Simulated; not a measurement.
## AlN (F-43m): free strain along [100] against strain, fitted and tested on a withheld row

System: AlN (F-43m), 1 N and 1 Al in the cell. From the study “AlN (F-43m): modes against uniaxial strain along [001]”.

Method: DFT LDA, scalar-relativistic, plane waves, PAW; PAW set soft_1. Settings shared by all rows: cutoff 420 eV. The PAW files were made for PBE; the program adapts parts of them to the functional of the run, but their partial waves stay those of PBE, an approximation that was not tested in this session. Only the zone centre was solved, so an instability at another wavevector cannot show here.

Stress is positive in compression; energies are extrapolated to zero smearing, and E0 is that at rest; the edges not held and the atoms are relaxed in each cell.

Results; the value marked ? is withheld:

```csv
strain (%),free strain along [100] (%)
-4,1.512
-3,1.119
-2,0.735
-1,?
0,0.000
1,-0.349
2,-0.686
3,-1.011
4,-1.322
```

Q: What free strain along [100] should the row at strain = -1 % hold? Fit a suitable law to the other rows.

**Law.** A free edge answers a strain in proportion at first, so a cubic holds the ratio and its change. In symbols, y = c0 + c1 x + c2 x² + c3 x³, both in %, with free strain along [100] in %.

**Fit.** Least squares on 8 rows gives c0 = 6.2202e-4, c1 = -0.35572, c2 = 0.0059094 and c3 = 9.0444e-5.

```
strain (%)  computed      fit  computed − fit
        -4     1.512   1.5123         -0.0003
        -3     1.119   1.1185          0.0005
        -2     0.735   0.7350          0.0000
         0     0.000   0.0006         -0.0006
         1    -0.349  -0.3491          0.0001
         2    -0.686  -0.6865          0.0005
         3    -1.011  -1.0109         -0.0001
         4    -1.322  -1.3219         -0.0001
```

At zero strain the ratio is −c1 = 0.356, the Poisson ratio for this pair of directions.

**Prediction.** At strain = -1 % the law predicts 0.3622 %. The computed value is 0.362 %, within one unit of its last digit of the prediction. The row lies between fitted rows, so this is an interpolation. The miss is of the size of the rounding of the printed values.

Wall times in the study that this comes from, which may hold more runs than are used here (LDA, AlN, 2 atoms, cutoff 420 eV), all on 4 threads of Arm Neoverse V2, shared host:

| run | k-mesh | runs | wall time |
| --- | --- | --- | --- |
| cell relaxation | 10×10×10 | 1 | 1.2 s |
| cell relaxation | 12×12×12 | 9 | 1.5 to 5 s each |
| DFPT phonons | 12×12×12 | 9 | 4.6 to 19 s each |

[Logs are printed without paths, hosts, clocks, repeated set-up lines and the standing remarks that a program may print on its own settings, such as how far it seeks lower states.]

[Hosts, paths, dates, database ids (printed as entryN), source tags and the programs' standing remarks are cut or masked in the printed files.]
